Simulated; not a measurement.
# Lu_Ca in CaO (Fm-3m), charge +1

How does the lattice of CaO (Fm-3m) respond to Lu_Ca at charge +1, and which states lie at the filling edge? The model is a cell of 54 host atoms with 1 Ca taken out and 1 Lu put in.

Method: plane-wave PAW DFT, r2SCAN; relaxation and single points of a defect supercell at fixed charge in a uniform background.

## (1) The starting structure

The cell holds 54 atoms: 26 Ca, 27 O and 1 Lu. Its edges and angles: a = 10.173 Å, b = 10.173 Å, c = 10.173 Å, α = 60.0°, β = 60.0°, γ = 60.0°. It derives from CaO (space group Fm-3m). Nearest the centre at fractional (0.667, 0.667, 0.333): Lu51 at 0.00 Å, O28 at 2.40 Å, O44 at 2.40 Å, O32 at 2.40 Å, O34 at 2.40 Å, O46 at 2.40 Å, O50 at 2.40 Å, Ca21 at 3.39 Å. The cell carries charge +1.

As a file:

```xyz
54
Lattice="0.0000 7.1931 7.1931 7.1931 0.0000 7.1931 7.1931 7.1931 0.0000" Properties=species:S:1:pos:R:3 pbc="T T T"
Ca    0.0000    0.0000    0.0000
O     2.3977    2.3977    2.3977
Ca    2.3977    2.3977    0.0000
O     4.7954    4.7954    2.3977
Ca    4.7954    4.7954    0.0000
O     7.1931    7.1931    2.3977
Ca    2.3977    0.0000    2.3977
O     4.7954    2.3977    4.7954
Ca    4.7954    2.3977    2.3977
O     7.1931    4.7954    4.7954
Ca    7.1931    4.7954    2.3977
O     9.5908    7.1931    4.7954
Ca    4.7954    0.0000    4.7954
O     7.1931    2.3977    7.1931
Ca    7.1931    2.3977    4.7954
O     9.5908    4.7954    7.1931
Ca    9.5908    4.7954    4.7954
O    11.9885    7.1931    7.1931
Ca    0.0000    2.3977    2.3977
O     2.3977    4.7954    4.7954
Ca    2.3977    4.7954    2.3977
O     4.7954    7.1931    4.7954
Ca    4.7954    7.1931    2.3977
O     7.1931    9.5908    4.7954
Ca    2.3977    2.3977    4.7954
O     4.7954    4.7954    7.1931
Ca    4.7954    4.7954    4.7954
O     7.1931    7.1931    7.1931
Ca    7.1931    7.1931    4.7954
O     9.5908    9.5908    7.1931
Ca    4.7954    2.3977    7.1931
O     7.1931    4.7954    9.5908
Ca    7.1931    4.7954    7.1931
O     9.5908    7.1931    9.5908
Ca    9.5908    7.1931    7.1931
O    11.9885    9.5908    9.5908
Ca    0.0000    4.7954    4.7954
O     2.3977    7.1931    7.1931
Ca    2.3977    7.1931    4.7954
O     4.7954    9.5908    7.1931
Ca    4.7954    9.5908    4.7954
O     7.1931   11.9885    7.1931
Ca    2.3977    4.7954    7.1931
O     4.7954    7.1931    9.5908
Ca    4.7954    7.1931    7.1931
O     7.1931    9.5908    9.5908
Ca    7.1931    9.5908    7.1931
O     9.5908   11.9885    9.5908
Ca    4.7954    4.7954    9.5908
O     7.1931    7.1931   11.9885
Lu    7.1931    7.1931    9.5908
O     9.5908    9.5908   11.9885
Ca    9.5908    9.5908    9.5908
O    11.9885   11.9885   11.9885
```

The host's dielectric constants go in as inputs: 3.85 for the electrons alone, 16.67 with the ions, computed on the host (DFPT, PBEsol, on the r2SCAN cell), and a cell off the functional's own equilibrium shifts the ionic part.

The cell's shortest repeat is 10.2 Å.

## (2) Geometry, r2SCAN

Random displacements of about 0.05 Å break the site symmetry at the start, so that the relaxation can reach a distorted minimum if there is one. Forces are taken at one point at (¼, ¼, ¼). The cell holds 1 electron fewer than the neutral one, with a uniform background that keeps it neutral on the whole.

Input file qp1.relax/input.yaml:

```yaml
crystal:
  lattice:
    - [0.0, 2.39769239, 2.39769239]
    - [2.39769239, 0.0, 2.39769239]
    - [2.39769239, 2.39769239, 0.0]
  atoms:
    - { symbol: Ca, position: [0.0, 0.0, 0.0] }
    - { symbol: O, position: [0.5, 0.5, 0.5] }
  supercell: [3, 3, 3]
  defects: [{ substitution: { at: 50, symbol: Lu } }]
total_charge: 1
basis:
  ecutwfc: 500
  xc_grid: 2
hamiltonian:
  xc: r2scan
  pseudopotentials: { kind: paw, paw: { folder: soft_1 } }
kpoints:
  mp_grid: { grid: [1, 1, 1], shift: [0.25, 0.25, 0.25] }
scf:
  occupations: { method: fixed }
  max_iter: 80
output:
  forces: true
  charged_corrections: { epsilon: 3.85, static_epsilon: 16.67 }
relax:
  f_tol: 0.02
  max_steps: 80
  random_displacement: { amplitude: 0.05, seed: 9826 }
checkpoint:
  write: "../qp1.relax.run"
  compress: false
  write_wavefunctions: true
  write_every: 100000
```

On the command line:

```
> dft run input.yaml --threads 4 --pin off --max-ram 7536MiB --backend cpu --events-out ev --progress --plain --runs-dir out
```

Numbers of over 12 decimals in the logs are rounded to 6 here.

The log of the run:

```text
[... repeated set-up lines and file paths are left out, and long positions are rounded to six places ...]
Engine: dft, x86_64-unknown-linux-gnu
Pseudopotentials: kind: paw
Pseudopotential: Ca, paw, valence charge 10, recommended cutoff 500 eV (meta_gga), soft_1/Ca.paw
Pseudopotential: O, paw, valence charge 6, recommended cutoff 500 eV (meta_gga), soft_1/O.paw
Pseudopotential: Lu, paw, valence charge 25, recommended cutoff 500 eV (meta_gga), soft_1/Lu.paw
Functional definition: r2SCAN
  parameter k0 = 0.174
  parameter k1 = 0.065
  parameter a1 = 4.9479
  exchange = r2scan_x(k0 = k0, k1 = k1, a1 = a1)
  correlation = r2scan_c
Crystal: 54 atoms, lattice volume = 744.345 Å³
Basis set: ecut = 500 eV, 18883 PW (Γ), exchange–correlation on 150×150×150 points (8 copies of the dense FFT grid, shifted against one another)
Bands: 277, of which v1, the nominal top of the filled ones, is band 223 counted from 1 (222 counted from 0)
Symmetry: 1 space group operations
k-points: 1
Non-local potential: Ca, projectors of the file, l = 0: 3, l = 1: 2, l = 2: 2
Non-local potential: O, projectors of the file, l = 0: 2, l = 1: 2, l = 2: 1
Non-local potential: Lu, projectors of the file, l = 0: 3, l = 1: 2, l = 2: 2, l = 3: 3
PAW form: soft (Blöchl's): semilocal exchange-correlation on the pseudo side does not see the compensation charge
PAW frozen core: Ca, regenerated for the run's functional (the file was generated under x = pbe(κ = 0.804, μ = 0.219515), c = pbe(β = 0.066725))
PAW frozen core: O, regenerated for the run's functional (the file was generated under x = pbe(κ = 0.804, μ = 0.219515), c = pbe(β = 0.066725))
PAW frozen core: Lu, regenerated for the run's functional (the file was generated under x = pbe(κ = 0.804, μ = 0.219515), c = pbe(β = 0.066725))
PAW one-centre angular grid: Ca, 302 points (default); XC on 160 Gauss nodes
PAW one-centre angular grid: O, 302 points (default); XC on 160 Gauss nodes
PAW one-centre angular grid: Lu, 974 points (default); XC on 160 Gauss nodes
Initial density: superposition of atomic densities (chi_scale 0.1, normalization cell, long waves kept (reshape's long-wave potential 0.11 eV rms))
Initial wavefunctions: pseudopotential atomic-orbital guess
Functional: x = r2scan, c = r2scan; τ floored in thin density (d = 2e-4 eV/Å³)
SCF iter   1: F=—  HF=-77578.831175 eV  |F-HF|=—  |Δ(HF+E_count)|=         —  Δρ=8.95e-2  dr2=5.19e1  dr2_τ=1.38e0  ethr=3.10e-3  ⟨swp⟩=7.0  Hψ=852  notcnv=0  defer=51
preconditioner: auto → Resta (q_TF=auto, 2.505 Å⁻¹)  ε∞=3.3  [insulator: Δε(μ)=2.976 eV  Ē_g=17.796 eV  n_scr=180 (ndim 8)  ℏωp=26.7 eV  f_vac=0.000  ε∞_Penn≈3.3]
SCF iter   2: F=—  HF=-77572.950755 eV  |F-HF|=—  |Δ(HF+E_count)|=    5.88e0  Δρ=3.65e-2  dr2=1.11e1  dr2_τ=1.60e0  ethr=3.10e-3  ⟨swp⟩=3.0  Hψ=615  notcnv=0  defer=50
SCF iter   3: F=—  HF=-77572.372565 eV  |F-HF|=—  |Δ(HF+E_count)|=   5.78e-1  Δρ=1.91e-2  dr2=2.73e0  dr2_τ=1.85e-1  ethr=2.48e-3  ⟨swp⟩=2.0  Hψ=345  notcnv=0  defer=52
SCF iter   4: F=—  HF=-77573.462075 eV  |F-HF|=—  |Δ(HF+E_count)|=    1.09e0  Δρ=9.68e-3  dr2=4.99e-1  dr2_τ=5.53e-2  ethr=6.11e-4  ⟨swp⟩=3.0  Hψ=527  notcnv=0  defer=51
SCF iter   5: F=—  HF=-77573.242013 eV  |F-HF|=—  |Δ(HF+E_count)|=   2.20e-1  Δρ=3.22e-3  dr2=5.99e-2  dr2_τ=5.80e-3  ethr=1.12e-4  ⟨swp⟩=6.0  Hψ=635  notcnv=0  defer=52
SCF iter   6: F=—  HF=-77573.261569 eV  |F-HF|=—  |Δ(HF+E_count)|=   1.96e-2  Δρ=8.97e-4  dr2=4.40e-3  dr2_τ=4.03e-4  ethr=1.34e-5  ⟨swp⟩=2.0  Hψ=523  notcnv=0  defer=52
SCF iter   7: F=—  HF=-77573.264735 eV  |F-HF|=—  |Δ(HF+E_count)|=   3.17e-3  Δρ=2.53e-4  dr2=3.61e-4  dr2_τ=5.01e-5  ethr=9.86e-7  ⟨swp⟩=2.0  Hψ=452  notcnv=0  defer=52
SCF iter   8: F=—  HF=-77573.264868 eV  |F-HF|=—  |Δ(HF+E_count)|=   1.33e-4  Δρ=1.24e-4  dr2=7.60e-5  dr2_τ=1.32e-5  ethr=8.09e-8  ⟨swp⟩=2.0  Hψ=450  notcnv=0  defer=52
SCF iter   9: F=-77573.264886 eV  HF=-77573.264889 eV  |F-HF|=2.37e-6  |Δ(HF+E_count)|=   2.06e-5  Δρ=3.02e-5  dr2=5.15e-6  dr2_τ=6.18e-7  ethr=2.24e-9  ⟨swp⟩=2.0  Hψ=954  notcnv=0
SCF 1 converged in 9 iterations: F = -77573.264886 eV  dr2 = 5.15e-6
  greatest PAW one-centre occupation: 0.997 electrons in one spin orbital (limit 2), on the Lu atom at site 50 (counted from 0), in its partial waves of l = 0
relax step   1: F+E_penalty+E_count = -77573.26488617 eV  Δ(F+E_penalty+E_count) = +0.000e0 eV  max|allowed force component| = 1.922e0 eV/Å  Δτ_max = 0.0000 Å  (9 SCF iters, dr2 threshold 1.00e-5 eV, accepted)
[... the SCF cycles and remarks between the steps are left out from here to the last step ...]
relax step   2: F+E_penalty+E_count = -77573.73830891 eV  Δ(F+E_penalty+E_count) = -4.734e-1 eV  max|allowed force component| = 1.195e0 eV/Å  Δτ_max = 0.1998 Å  (7 SCF iters, dr2 threshold 1.00e-4 eV, accepted)
relax step   3: F+E_penalty+E_count = -77574.37898999 eV  Δ(F+E_penalty+E_count) = -6.407e-1 eV  max|allowed force component| = 2.164e-2 eV/Å  Δτ_max = 0.0890 Å  (7 SCF iters, dr2 threshold 8.93e-5 eV, accepted)
relax step   4: F+E_penalty+E_count = -77574.37899124 eV  Δ(F+E_penalty+E_count) = -1.258e-6 eV  max|allowed force component| = 2.168e-2 eV/Å  Δτ_max = 0.0000 Å  (4 SCF iters, accepted)
SCF iter   1: F=—  HF=-77574.377604 eV  |F-HF|=—  |Δ(HF+E_count)|=         —  Δρ=1.77e-4  dr2=1.98e-4  dr2_τ=3.19e-3  ethr=8.86e-7  ⟨swp⟩=5.0  Hψ=504  notcnv=0  defer=52
SCF iter   2: F=—  HF=-77574.377890 eV  |F-HF|=—  |Δ(HF+E_count)|=   2.86e-4  Δρ=8.07e-5  dr2=5.09e-5  dr2_τ=4.28e-6  ethr=4.45e-8  ⟨swp⟩=2.0  Hψ=521  notcnv=0  defer=52
SCF iter   3: F=—  HF=-77574.379373 eV  |F-HF|=—  |Δ(HF+E_count)|=   1.48e-3  Δρ=3.57e-5  dr2=7.06e-6  dr2_τ=1.24e-6  ethr=1.14e-8  ⟨swp⟩=2.0  Hψ=425  notcnv=0  defer=48
SCF iter   4: F=—  HF=-77574.379373 eV  |F-HF|=—  |Δ(HF+E_count)|=   2.29e-7  Δρ=1.32e-5  dr2=8.17e-7  dr2_τ=1.51e-7  ethr=1.58e-9  ⟨swp⟩=2.0  Hψ=425  notcnv=0  defer=48
SCF iter   5: F=-77574.379373 eV  HF=-77574.379373 eV  |F-HF|=7.95e-8  |Δ(HF+E_count)|=   1.82e-7  Δρ=3.95e-6  dr2=8.83e-8  dr2_τ=1.50e-8  ethr=2.24e-11  ⟨swp⟩=3.0  Hψ=965  notcnv=0
SCF 5 converged in 5 iterations: F = -77574.379373 eV  dr2 = 8.83e-8
relax step   5: F+E_penalty+E_count = -77574.37937305 eV  Δ(F+E_penalty+E_count) = -3.818e-4 eV  max|allowed force component| = 1.726e-3 eV/Å  Δτ_max = 0.0032 Å  (5 SCF iters, accepted)
NSCF: frozen V_eff on 1 k-points
the band table was solved once a step of the walk had ended and its energy, with any forces and stress, was formed, with the checks that follow a solve (1319 applications of the Hamiltonian). They found nothing against the state; [...]
iter 1 solved again at ethr=1.98e-11 eV; its pass at ethr=3.10e-3 eV (dr2=8.82e-8 eV) is discarded
SCF iter   1: F=—  HF=-77574.379373 eV  |F-HF|=—  |Δ(HF+E_count)|=         —  Δρ=3.95e-6  dr2=8.83e-8  dr2_τ=1.50e-8  ethr=1.98e-11  ⟨swp⟩=2.0  Hψ=771  notcnv=0
SCF iter   2: F=-77574.379373 eV  HF=-77574.379373 eV  |F-HF|=2.87e-8  |Δ(HF+E_count)|=   1.79e-9  Δρ=2.39e-6  dr2=3.34e-8  dr2_τ=4.47e-9  ethr=1.98e-11  ⟨swp⟩=4.0  Hψ=815  notcnv=0
SCF 6 converged in 2 iterations: F = -77574.379373 eV  dr2 = 3.34e-8
NSCF: frozen V_eff on 1 k-points
the band table was solved once a step of the walk had ended and its energy, with any forces and stress, was formed, with the checks that follow a solve (947 applications of the Hamiltonian). They found nothing against the state; [...]
SCF converged after 2 iterations
Free energy (F): -77574.379373 eV
Harris-Foulkes:  -77574.379373 eV  (|F-HF|=2.87e-8)
Internal energy: -77574.379373 eV  (E = F + TS)
E sigma→0 (E₀):  -77574.379373 eV
Fermi energy:    7.615721 eV
--- Per-component energies (eV) ---
  E_band       = -2921.617294
  E_kinetic    = 11671.852652
  E_local      = -31713.999424  (includes V_loc(G=0)·N_el)
  E_nonlocal   = 4396.452712
  E_hartree    = 11384.955234
  E_xc         = -5475.394962
  E_vxc        = -7790.865874  (∫ρ·V_xc dr)
  E_paw        = -34521.071020  (= ΣΔE_a)
  E_vpaw       = -2732.485597  (= ΣTr[D̂ρ^β])
  E_aug_tail   = 0.007121  (compensation charges beyond the density's cutoff)
  E_vtau       = 477.503589  (kinetic-family band-sum trace: ∫τ·v_τ [+ j·A + Jᵃ·Aᵃ] dr)
  E_ewald      = -33311.255076
  E_core_change = -5.926609  (= ΣΔE_core)
  E_smearing   = -0.000000  (= −TS)
  E_closure    = 0.000000  (closes the sum)
  E_deformation_potential = 19.528927  (in the stress; not in F)
  Σ components = -77574.379373   (vs F -77574.379373, Δ=0.00e0)
--- Forces (eV/Å), atoms counted from 1 ---
  atom   1  Ca     0.00121344    -0.00046590    -0.00055714
  atom   2  O      0.00118875    -0.00052068     0.00027789
  [... 25 atoms left out ...]
  atom  28  O      0.00029360    -0.00072316     0.00051978
  [... 3 atoms left out ...]
  atom  32  O      0.00046003     0.00047026    -0.00018768
  atom  33  Ca     0.00143416     0.00010973     0.00068095
  atom  34  O      0.00043280     0.00047185     0.00105292
  atom  35  Ca     0.00023546    -0.00027337     0.00055964
  [... 8 atoms left out ...]
  atom  44  O      0.00148137    -0.00073716    -0.00028767
  atom  45  Ca     0.00129728    -0.00096166     0.00062840
  atom  46  O      0.00137664    -0.00089584     0.00081414
  [... 3 atoms left out ...]
  atom  50  O      0.00142829     0.00038890    -0.00018651
  atom  51  Lu    -0.00070610    -0.00025857     0.00060227
  [... 3 atoms left out ...]
  max |Σ_I F_I| component: 5.53e-2 eV/Å
--- Charged-cell corrections in eV (Makov–Payne, q = +1.000 e, ε = 16.670) ---
  F (periodic)     = -77574.379373  (uncorrected; the corrections below are reported, never added to it)
  E_corr1          = +0.137647  (monopole, q²α_M/2εL)
  F Makov-Payne    = -77574.241726  (F + E_corr1; no measured alignment; for a localised charge, not one spread in a band: unchecked)
  no potential alignment in this run, which stands beside a crystal: run the host's input off dft write-host-input, and read the two finished runs by dft place-levels (neither reads a slab, a wire or a sheet, whose cell leaves a vacuum)
--- Band table (eV) ---
  k-point 0: bands = ["-46.9091", "-31.3949", "-31.3572", "-31.3544", [... 269 left out ...] "16.0974", "16.0974", "16.0974", "16.1486"]
--- Relaxed structure (5 steps of the walk, 5 accepted, 0 SCFs on fresh bases) ---
  F+E_penalty+E_count = -77574.37937305 eV   max|allowed force component| = 1.726e-3 eV/Å
  atoms:
    - { symbol: Ca, position: [0.000109, 0.001037, -0.000349] }
    - { symbol: O, position: [0.166311, 0.167212, 0.166208] }
    [... 25 atoms left out ...]
    - { symbol: O, position: [0.508009, 0.508899, 0.491806] }
    [... 3 atoms left out ...]
    - { symbol: O, position: [0.508011, 0.825510, 0.175195] }
    - { symbol: Ca, position: [0.331326, 0.667191, 0.333474] }
    - { symbol: O, position: [0.507985, 0.825475, 0.491772] }
    - { symbol: Ca, position: [0.331346, 0.667205, 0.668432] }
    [... 8 atoms left out ...]
    - { symbol: O, position: [0.824630, 0.508892, 0.175185] }
    - { symbol: Ca, position: [0.666280, 0.332228, 0.333476] }
    - { symbol: O, position: [0.824598, 0.508869, 0.491785] }
    [... 3 atoms left out ...]
    - { symbol: O, position: [0.824588, 0.825481, 0.175170] }
    - { symbol: Lu, position: [0.666300, 0.667181, 0.333498] }
    [... 3 atoms left out ...]
```

The job ended after 1.9 min (4 threads of Intel Xeon Platinum 8259CL at 2.50GHz (Skylake/Cascade Lake), shared host; peak memory 2.1 GiB; 7.1 min of CPU time).

The steps of the relaxation:

```
step  energy less that of the first step (eV)  largest force component (eV/Å)
   1                                   0.0000                          1.9224
   2                                  -0.4734                          1.1951
   3                                  -1.1141                          0.0216
   4                                  -1.1141                          0.0217
   5                                  -1.1145                          0.0017
```

The atoms that moved most (Å, from the sites as typed, ahead of the random displacement, the mean shift of all atoms taken out):

```
atom      dx      dy      dz  length
 O34  -0.121   0.000   0.000   0.121
 O50   0.000   0.000  -0.121   0.121
 O32   0.000   0.121   0.000   0.121
 O28   0.000   0.000   0.120   0.120
 O46   0.000  -0.120   0.000   0.120
 O44   0.120   0.000   0.000   0.120
Ca45  -0.012   0.000  -0.012   0.017
Ca53   0.012   0.012   0.000   0.017
```

The largest force component ends at 0.0017 eV/Å, within the tolerance of 0.02 eV/Å. The energy fell by 1.11 eV, counted from the randomly displaced start.

Neighbours of Lu51 at the end:

```
atom  distance (Å)
 O34         2.277
 O28         2.277
 O46         2.277
 O50         2.277
 O32         2.277
 O44         2.277
 Ca9         3.407
Ca47         3.407
Ca35         3.407
Ca13         3.407
Ca21         3.407
Ca37         3.407
Ca45         3.408
Ca49         3.408
Ca33         3.408
Ca53         3.408
```

(Continued in part 2 of 2.)

[Logs are printed without paths, hosts, clocks, repeated set-up lines and the standing remarks that a program may print on its own settings, such as how far it seeks lower states.]

[Hosts, paths, dates, database ids (printed as entryN), source tags and the programs' standing remarks are cut or masked in the printed files.]

[A defect's name tells the site on which it was built; relaxed atoms can leave that site.]

[For some hosts the program warned that the k-mesh of the response run may be too coarse for force constants and the static dielectric constant; such warnings are not shown here.]
